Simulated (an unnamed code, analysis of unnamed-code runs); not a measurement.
# Does the charge change how O moves in LaOF (R-3m)?

Aim: compare the barrier of one jump in LaOF (R-3m) across charge states. The case: V_O hop (2.9 Å), in a cell of 36 host atoms with 1 O taken out.

Calculated with analysis of the unnamed code runs 0.2.0; migration barriers of one hop by charge state from climbing-image bands, PBEsol; no image-charge correction, which largely cancels along a path.

## (1) Set-up

The cell holds 35 atoms: 12 La, 11 O and 12 F. Cell: a = 8.026 Å, b = 12.040 Å, c = 7.079 Å, α = 73.5°, β = 73.5°, γ = 60.0°. It derives from LaOF (space group R-3m). Nearest the centre at fractional (0.500, 0.500, 0.999): O10 at 1.45 Å, La8 at 1.90 Å, La25 at 1.90 Å, O9 at 3.19 Å, O15 at 3.19 Å, O22 at 3.19 Å, O27 at 3.19 Å, F28 at 3.27 Å.

Coordinates:

```xyz
35
Lattice="-4.0132 6.9511 0.0000 -12.0397 0.0000 0.0000 -2.0066 1.1585 6.6894" Properties=species:S:1:pos:R:3 pbc="T T T"
La   -2.0066    1.1585    1.5069
La   -6.0198    3.4756    5.1824
O    -4.0132    2.3170    5.8152
O    -4.0132    2.3170    0.8742
F    -2.0066    1.1585    4.1009
F    -6.0198    3.4756    2.5885
La   -6.0198    1.1585    1.5069
La  -10.0331    3.4756    5.1824
O    -8.0265    2.3170    5.8152
O    -8.0265    2.3170    0.8742
F    -6.0198    1.1585    4.1009
F   -10.0331    3.4756    2.5885
La  -10.0331    1.1585    1.5069
La  -14.0463    3.4756    5.1824
O   -12.0397    2.3170    5.8152
O   -12.0397    2.3170    0.8742
F   -10.0331    1.1585    4.1009
F   -14.0463    3.4756    2.5885
La   -4.0132    4.6341    1.5069
La   -8.0265    6.9511    5.1824
O    -6.0198    5.7926    5.8152
O    -6.0198    5.7926    0.8742
F    -4.0132    4.6341    4.1009
F    -8.0265    6.9511    2.5885
La   -8.0265    4.6341    1.5069
La  -12.0397    6.9511    5.1824
O   -10.0331    5.7926    0.8742
F    -8.0265    4.6341    4.1009
F   -12.0397    6.9511    2.5885
La  -12.0397    4.6341    1.5069
La  -16.0529    6.9511    5.1824
O   -14.0463    5.7926    5.8152
O   -14.0463    5.7926    0.8742
F   -12.0397    4.6341    4.1009
F   -16.0529    6.9511    2.5885
```

The cell's shortest repeat is 7.1 Å.

## (2) The bands

Climbing-image bands with the unnamed code at the zone centre alone, on 4 threads of Arm Neoverse V1, shared host:

```csv
charge,moment (μB),images,iterations,energies along the band (eV),time
+2,0,5,7,"0.00, 0.14, 0.43, 0.56, 0.43, 0.15, 0.00",3 min
0,0,5,6,"0.00, 0.39, 1.15, 1.53, 1.16, 0.38, 0.00",2.8 min
```

## (3) Barriers and rates

Arrhenius rates with an assumed prefactor of 1e13 per second. The hop rate by temperature:

```csv
temperature (K),charge +2 (1/s),charge +0 (1/s)
200,0.0811,2.3e-26
300,4035,1.7e-13
400,9.0e5,4.8e-7
600,2.0e8,1.31
800,3.0e9,2181
1000,1.5e10,1.9e5
```

## (4) Outcome

| Quantity | Value |
| --- | --- |
| barrier at charge plus 2 | 0.56 eV |
| barrier at charge 0 | 1.53 eV |

In words: The barrier is lowest at charge +2 (0.56 eV) and highest at 0 (1.53 eV). No image-charge correction is applied. The order of the top as a saddle was not checked for all atoms, so a bent path could be lower. Limits: sampling at the zone centre alone can move energies of charged and open-shell states by tenths of an eV or more in cells of this size; periodic copies of the defect are only 7.1 Å apart; spin–orbit coupling, which can matter with heavy atoms, is left out.

[Logs are printed without paths, hosts, clocks, repeated set-up lines and the standing remarks that a program may print on its own settings, such as how far it seeks lower states.]

[Hosts, paths, dates, database ids (printed as entryN), source tags and the programs' standing remarks are cut or masked in the printed files.]
